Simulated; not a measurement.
# Charge state 0 of C_i (6-fold void) in C (Fd-3m), part 2 of 2

How does the lattice of C (Fd-3m) respond to C_i (6-fold void) at charge 0, and which states lie at the filling edge? The model is a cell of 54 host atoms with 1 C put in.

Plane-wave PAW DFT, PBEsol; relaxation and single points of a defect supercell.

So far. Step 2 (Relaxing the atoms, PBEsol): Among the bonds that opened: C43–C44 1.54 to 2.18 Å; C43–C38 1.54 to 2.18 Å.

## 3. Levels and charges at this geometry

Level of this step: plane-wave PAW DFT, PBEsol; single point of a neutral defect supercell on the structure relaxed with PBEsol; PAW set soft_1.

This run also reports how far each state near the gap is spread, and the spin density at the nuclei.

Input file q0_M2.point/input.yaml:

```yaml
crystal:
  checkpoint: "../q0_M2.relax.run"
  host: checkpoint
basis:
  ecutwfc: 420
  xc_grid: 2
hamiltonian:
  xc: pbesol
  pseudopotentials: { kind: paw, paw: { folder: soft_1 }, xc_functional: pbe }
kpoints:
  mp_grid: { grid: [2, 2, 2], shift: [0.5, 0.5, 0.5] }
magnetization:
  spin_polarized: true
  initial_magnetization: 2
  spin_locking: { lock_magnetization: hard }
scf:
  occupations: { method: fixed }
  max_iter: 60
output:
  forces: true
  eigenvalues: true
  charged_corrections:
    epsilon: 5.87
    static_epsilon: 5.87
    defect_position: [0.708333, 0.208333, 0.208333]
  eigenstates: { localisation: true }
  populations: true
  efg: {}
  band_densities: [{ bands: [v1, v1] }, { bands: [c1, c1] }]
  write_density: true
  write_potential: true
  volumetric_format: npy
  elf: true
checkpoint:
  read: "../q0_M2.relax.run"
  write: "../q0_M2.point.run"
  compress: false
  write_wavefunctions: false
  write_every: 100000
```

The run is started by

```bash
$ dft run input.yaml --threads 4 --pin off --max-ram 15073MiB --backend cpu --events-out ev --progress --plain --runs-dir out
```

Numbers of over 12 decimals in the logs are rounded to 6 here.

The log of the run:

```text
[...]
crystal.checkpoint: the structure is that of <dir>, a `relax` run, at its step 11: its result, under pbesol at a charge of 0 e; 55 atoms read, 0 with a starting moment; crystal.structure_sha256 for this input is
[...]
Crystal: 55 atoms, lattice volume = 302.948 Å³
Basis set: ecut = 420 eV, 5961 PW (Γ), exchange–correlation on 108×108×108 points (8 copies of the dense FFT grid, shifted against one another)
Bands: 166, of which v1, the nominal top of the filled ones, is band 110 counted from 1 (109 counted from 0)
Symmetry: 1 space group operations
[...]
k-points: 4 of 8 (time reversal used)
[...]
Starting moments: Σ|m| = 2 μB on 55 of 55 sites; this step starts from the density that it was given
[...]
SCF iter   1: F=—  HF=-13554.532882 eV  |F-HF|=—  |Δ(HF+E_count)|=         —  Δρ=6.27e-7 (↑4.91e-7 ↓6.27e-7)  dr2=1.58e-9  dr2_m=3.66e-10  M=2.000 μB ∫|m|=2.039 μB  β_m=0.30  ethr=2.26e-12  ⟨swp⟩=4.5  Hψ=3121  notcnv=0
[...]
SCF iter   2: F=-13554.532882 eV  HF=-13554.532882 eV  |F-HF|=1.98e-10  |Δ(HF+E_count)|=  2.02e-10  Δρ=4.71e-7 (↑3.70e-7 ↓4.71e-7)  dr2=8.51e-10  dr2_m=2.14e-10  M=2.000 μB ∫|m|=2.039 μB  ethr=1.00e-12  ⟨swp⟩=6.0  Hψ=4551  notcnv=0
SCF 1 converged in 2 iterations: F = -13554.532882 eV  dr2 = 8.51e-10
[...]
SCF converged after 2 iterations
Magnetization: 2.0000 μB (111.0000 up, 109.0000 down)
Absolute magnetization: 2.0398 μB (∫|ρ↑−ρ↓|, with the PAW one-centre terms)
[...]
Per-site moments (μB) at R_I (Å): [(0.019602, 0.609469), (0.00317098, 0.628748), (0.00138563, 0.632858), [... 52 left out ...]
Free energy (F): -13554.532882 eV
[...]
Internal energy: -13554.532882 eV  (E = F + TS)
E sigma→0 (E₀):  -13554.532882 eV
Fermi energy:    15.778784 (↑ 15.778784, ↓ 13.454690) eV
[...]
--- Forces (eV/Å), atoms counted from 1 ---
  atom   1  C      0.00099201     0.00006183     0.00091479
  atom   2  C      0.00227177    -0.00040615    -0.00064203
  [... 19 atoms left out ...]
  atom  22  C      0.00100958     0.00164862    -0.00050983
  [... 4 atoms left out ...]
  atom  27  C      0.00125479    -0.00020480     0.00035695
  atom  28  C     -0.00030140     0.00103743    -0.00029422
  [... 9 atoms left out ...]
  atom  38  C     -0.00728781    -0.00159953    -0.00403522
  atom  39  C      0.00336589     0.00062114    -0.00143739
  atom  40  C      0.00038744    -0.00064162     0.00241228
  [... 2 atoms left out ...]
  atom  43  C      0.01166464    -0.01269211     0.00524675
  atom  44  C      0.00310464     0.00105159     0.00277112
  atom  45  C      0.00219637     0.00052680    -0.00246378
  [... 9 atoms left out ...]
  atom  55  C     -0.00385573     0.00888075     0.00388860
  max |Σ_I F_I| component: 1.37e-5 eV/Å
--- PAW observables at the nuclei: V_zz in 10²¹ V/m², potentials from the cell's mean, atoms counted from 1 ---
  [... 42 lines on atoms farther from the defect left out ...]
  atom  22  C  V_zz =    +0.140827   η = 0.9618   by run symmetry: allowed
            electrostatic potential = -419.388110 V   contact ρ = 860.023205 e/Å³   contact ρ_s (e/Å³): all electrons +0.048868, valence +0.048252
  [... 8 lines on atoms farther from the defect left out ...]
  atom  27  C  V_zz =    +0.287739   η = 0.3359   by run symmetry: allowed
[...]
atom  28  C  V_zz =    -0.175488   η = 0.9275   by run symmetry: allowed
[...]
atom  38  C  V_zz =    -1.405414   η = 0.6882   by run symmetry: allowed
[...]
atom  39  C  V_zz =    -0.760464   η = 0.4402   by run symmetry: allowed
[...]
atom  40  C  V_zz =    -0.303034   η = 0.8864   by run symmetry: allowed
[...]
atom  43  C  V_zz =    -2.160930   η = 0.3208   by run symmetry: allowed
[...]
atom  44  C  V_zz =    -1.378937   η = 0.6613   by run symmetry: allowed
[...]
atom  45  C  V_zz =    -0.725425   η = 0.4227   by run symmetry: allowed
[...]
atom  55  C  V_zz =    -2.152923   η = 0.3451   by run symmetry: allowed
[...]
--- Band table (eV; the first three rows and the last of 8) ---
[...]
[... further k-points left out ...]
--- Löwdin populations: 55 sites ---
  site symbol       q [e]    m [muB]
     0      C      3.9703     0.0296
     1      C      3.9949     0.0068
  [... 19 atoms left out ...]
    21      C      3.9897     0.0027
  [... 4 atoms left out ...]
    26      C      3.9973     0.0036
    27      C      3.9897     0.0027
  [... 9 atoms left out ...]
    37      C      3.9742     0.0222
    38      C      3.9702     0.0295
    39      C      3.9949     0.0069
  [... 2 atoms left out ...]
    42      C      4.0074     0.7246
    43      C      3.9742     0.0231
    44      C      3.9700     0.0302
  [... 9 atoms left out ...]
    54      C      4.0078     0.7254
  spilling = 0.003558 (of n_electrons = 220.000000)
--- Band densities, each state counted as filled ---
  window                                       electrons  max residual (eV)  cut levels
  bands: [v1, v1]                    1.000000 + 1.000000             8.1e-6           0
  bands: [c1, c1]                    1.000000 + 1.000000             8.7e-6           0
```

Wall time 16 s (4 threads of Intel Xeon Platinum 8375C at 2.90GHz (Ice Lake), shared host); peak memory 1.3 GiB.

States next to the filling edge at the first k-point, on the run's own zero (eigenstates.tsv). The participation number counts the atoms that a state is spread over, of 55; bands count from 0.

```tsv
spin	band	energy (eV)	occupation	participation	largest share on	share
down	103	11.816	1.00	51.6	C15	0.03
down	104	11.979	1.00	49.1	C38	0.04
down	105	12.167	1.00	35.6	C43	0.08
down	106	12.494	1.00	48.8	C43	0.04
down	107	13.222	1.00	52.8	C4	0.02
down	108	13.455	1.00	54.2	C25	0.02
down	109	16.487	0.00	4.5	C55	0.46
down	110	16.496	0.00	4.6	C43	0.45
down	111	18.040	0.00	53.6	C30	0.02
down	112	18.215	0.00	53.3	C10	0.03
down	113	18.438	0.00	49.8	C8	0.03
up	105	12.049	1.00	43.4	C43	0.05
up	106	12.405	1.00	53.3	C43	0.03
up	107	13.169	1.00	52.5	C18	0.02
up	108	13.405	1.00	54.3	C25	0.02
up	109	15.169	1.00	4.0	C55	0.48
up	110	15.188	1.00	4.1	C43	0.48
up	111	17.978	0.00	53.3	C30	0.03
up	112	18.166	0.00	52.9	C26	0.03
up	113	18.413	0.00	50.0	C11	0.03
up	114	18.501	0.00	49.4	C4	0.04
up	115	18.750	0.00	43.2	C24	0.04
```

Under PBEsol at the first k-point of a 2×2×2 shifted mesh, the highest filled state is spin up, spread over 4 of 55 atoms, and the lowest empty one, 1.30 eV above it, is spin down, spread over 4 of 55 atoms.

Valence electrons by atom (Löwdin), nearest atoms first, with the excess over far atoms of the same element, which can also hold differences between inequivalent host sites (the log counts sites from 0):

```tsv
atom	distance from the centre (Å)	electrons	excess
C55	0.91	4.008	0.023
C44	1.47	3.974	-0.011
C38	1.48	3.974	-0.011
C45	1.53	3.970	-0.015
C39	1.54	3.970	-0.015
C40	1.55	3.995	0.010
C43	2.05	4.007	0.022
C27	2.28	3.997	0.012
```

The largest moments in the atoms' spheres: C55 0.24, C43 0.24, C44 0.02, C26 0.02, C48 0.02, C38 0.02 μB.

Contact couplings A = (2/3) μ0 ge μB gN μN ρs / (2S h), for each element's most abundant magnetic isotope:

```tsv
atom	isotope	distance from the centre (Å)	contact spin density (e/Å³)	A (MHz)
C26	13C	2.50	0.257	21.4
C48	13C	3.09	0.257	21.4
C38	13C	1.48	0.255	21.3
C44	13C	1.47	0.254	21.2
C25	13C	3.47	0.207	17.2
C47	13C	3.79	0.207	17.2
C45	13C	1.53	0.203	16.9
C7	13C	2.35	0.203	16.9
C39	13C	1.54	0.202	16.8
C1	13C	2.36	0.202	16.8
```

Spin density in the bc plane at fractional x = 0.708, through the centre, with atoms of C within 0.45 Å of it.

Values in e/Å³, 11 rows by 16 columns, each cell a mean:
```
0.00 0.00 0.00 0.03 0.08 0.05 0.07 0.05 0.01 0.00 0.00 0.00 0.00 0.00 0.00 0.00
0.00 0.00 0.00 0.01 0.04 0.05 0.04 0.06 0.03 0.01 0.00 0.00 0.00 0.00 0.00 0.00
0.00 0.00 0.00 0.00 0.01 0.01 0.03 0.03 0.01 0.01 0.00 0.00 0.00 0.00 0.00 0.00
0.00 0.00 0.00 0.00 0.01 0.04 0.04 0.02 0.02 0.05 0.03 0.00 0.00 0.00 0.00 0.00
0.00 0.00 0.00 0.00 0.01 0.01 0.01 0.01 0.01 0.01 0.01 0.01 0.01 0.00 0.00 0.00
0.00 0.00 0.00 0.00 0.00 0.01 0.02 0.01 0.00 0.00 0.00 0.01 0.02 0.01 0.00 0.00
0.00 0.01 0.01 0.00 0.01 0.01 0.02 0.01 0.00 0.00 0.00 0.00 0.01 0.02 0.01 0.01
0.03 0.00 0.00 0.00 0.01 0.04 0.02 0.01 0.00 0.00 0.00 0.00 0.00 0.00 0.01 0.03
0.03 0.01 0.03 0.08 0.05 0.02 0.03 0.02 0.00 0.00 0.00 0.00 0.00 0.00 0.00 0.02
0.01 0.03 0.06 0.25 0.40 0.11 0.03 0.02 0.00 0.00 0.00 0.00 0.00 0.00 0.00 0.00
0.01 0.01 0.00 0.02 0.13 0.08 0.01 0.01 0.01 0.01 0.00 0.00 0.00 0.00 0.00 0.00
```
Columns run along b (7.5 Å), rows up along c (7.5 Å). Atoms in or near the plane, at fractional coordinates: C at (0.00, 0.01), C at (0.05, 0.11), C at (0.99, 0.35), C at (0.08, 0.43), C at (0.99, 0.67), C at (0.08, 0.75), C at (0.40, 0.11), C at (0.33, 0.35), C at (0.41, 0.42), C at (0.33, 0.66), C at (0.43, 0.73), C at (0.66, 0.01), C at (0.75, 0.09), C at (0.66, 0.34) and more.

Valence density in the bc plane at fractional x = 0.708, through the centre, with atoms of C within 0.45 Å of it. It is the smooth field of the valence electrons, not physical close to the nuclei.

Ten even steps from '0' (0.2 e/Å³) to '9' (2.3 e/Å³), each cell a mean:
```
752002674101367521136
652000354100146510013
563100145300025630001
476200147620014752101
577631247852124775323
676765557776556767666
754456777767777644467
752124676433567521136
752001476210147620014
563100267310025731002
576310257620014763102
577643357763235776433
666666677776556777776
753346776445677644577
742113675212467521247
752001376200147520014
663211256410025630002
566445456631014752102
566677776654235775323
665468875456656767656
753226984224677544567
```
Columns run along b (7.5 Å), rows up along c (7.5 Å). Atoms in or near the plane, at fractional coordinates: C at (0.00, 0.01), C at (0.05, 0.11), C at (0.99, 0.35), C at (0.08, 0.43), C at (0.99, 0.67), C at (0.08, 0.75), C at (0.40, 0.11), C at (0.33, 0.35), C at (0.41, 0.42), C at (0.33, 0.66), C at (0.43, 0.73), C at (0.66, 0.01), C at (0.75, 0.09), C at (0.66, 0.34) and more.

ELF of down spins in the bc plane at fractional x = 0.708, through the centre, with atoms of C within 0.45 Å of it. It is the smooth field of the valence electrons, not physical close to the nuclei.

Ten even steps from '0' (0.07) to '9' (0.92), each cell a mean:
```
366215997314643664564
886201576300479851036
998300478620169962005
766521479851157665324
842675565365467327867
995798687149779847986
597798369769845977872
466457337867743664464
985103787532467851037
997201699720159972015
656532466652146665325
842786784277578427867
985797598479869847975
587687248769835977871
465345446635643664464
984002698510378851037
986433589730159972016
656875775563247665225
855881596488668426767
996783178689769847986
487557786569725977982
```
Columns run along b (7.5 Å), rows up along c (7.5 Å). Atoms in or near the plane, at fractional coordinates: C at (0.00, 0.01), C at (0.05, 0.11), C at (0.99, 0.35), C at (0.08, 0.43), C at (0.99, 0.67), C at (0.08, 0.75), C at (0.40, 0.11), C at (0.33, 0.35), C at (0.41, 0.42), C at (0.33, 0.66), C at (0.43, 0.73), C at (0.66, 0.01), C at (0.75, 0.09), C at (0.66, 0.34) and more.

## 4. A series in cutoff

Input file q0_M2.s0/input.yaml:

```yaml
crystal:
  checkpoint: "../q0_M2.relax.run"
  host: checkpoint
basis:
  ecutwfc: 250
  xc_grid: 2
hamiltonian:
  xc: pbesol
  pseudopotentials: { kind: paw, paw: { folder: soft_1 }, xc_functional: pbe }
kpoints:
  mp_grid: { grid: [2, 2, 2], shift: [0.5, 0.5, 0.5] }
magnetization:
  spin_polarized: true
  initial_magnetization: 2
  spin_locking: { lock_magnetization: hard }
scf:
  occupations: { method: fixed }
  max_iter: 60
output:
  forces: true
  eigenvalues: true
  charged_corrections:
    epsilon: 5.87
    static_epsilon: 5.87
    defect_position: [0.708333, 0.208333, 0.208333]
checkpoint:
  write: "../q0_M2.s0.run"
  compress: false
  write_wavefunctions: false
  write_every: 100000
```

Single points on the same structure, on Intel Xeon Platinum 8375C at 2.90GHz (Ice Lake), shared host:

```tsv
setting	threads	energy less the last (eV)	largest force (eV/Å)	SCF cycles	time	peak memory (GiB)
250	4	21.5258	0.241	8	6.8 s	0.82
300	4	4.8775	0.119	8	9 s	0.97
460	4	0.0445	0.012	8	23 s	1.5
600	4	0.0163	0.012	8	28 s	2.0
700	4	0.0029	0.012	8	26 s	2.5
800	4	0.0000	0.012	8	34 s	2.9
```

From the caveats of place-levels on the PBEsol run of this state at a 2×2×2 shifted mesh, each cut to its opening words:

- charge 0 (2 μB): flagged: stability check not made

## 5. Results

* charge: 0
* total moment: 2.00 μB, locked in the input
* energy gained in the first finished relaxation of this state as set up: 11.74 eV, from the start as set up
* largest displacement from the places given at the start: 0.91 Å
* neighbours of C55: C 1.29, C 1.40, C 1.40, C 2.17, C 2.17, C 2.17, C 2.18, C 2.18, C 2.18 Å
* highest filled state at the first k-point: spin up, spread over 4 of 55 atoms
* lowest empty state at the first k-point: 1.30 eV above it, spin down, spread over 4 of 55 atoms
* largest contact hyperfine coupling: 21 MHz (13C, C26)

At charge 0 the cell relaxes by 11.74 eV from its start (a figure that depends in part on that start) in its first finished relaxation; after the last one (PBEsol) atoms stand up to 0.91 Å from the places given at the start; at the first k-point the highest filled state is spread over 4 of 55 atoms and the lowest empty one lies 1.30 eV above it. place-levels (PBEsol) holds charge 0 at 2 μB (lowest) and 0 μB (0.19 eV over the lowest), and puts (+1/0) at 1.16 eV and (0/−1) at 3.40 eV above the valence top, with a gap of 4.03 eV. The energy fell by 11.742 eV from the randomly displaced start; against the sites as typed, C55 ends farthest off, by 0.91 Å, once the mean shift is taken out. C55 ends 0.91 Å from where it was put, so the defect's name tells the start alone. Limits: the images are only 7.5 Å apart; PBEsol makes the gap too small and tends to spread out bound carriers.

[Logs are printed without paths, hosts, clocks, repeated set-up lines and the standing remarks that a program may print on its own settings, such as how far it seeks lower states.]

[Hosts, paths, dates, database ids (printed as entryN), source tags and the programs' standing remarks are cut or masked in the printed files.]

[A defect's name tells the site on which it was built; relaxed atoms can leave that site.]

[For some hosts the program warned that the k-mesh of the response run may be too coarse for force constants and the static dielectric constant; such warnings are not shown here.]
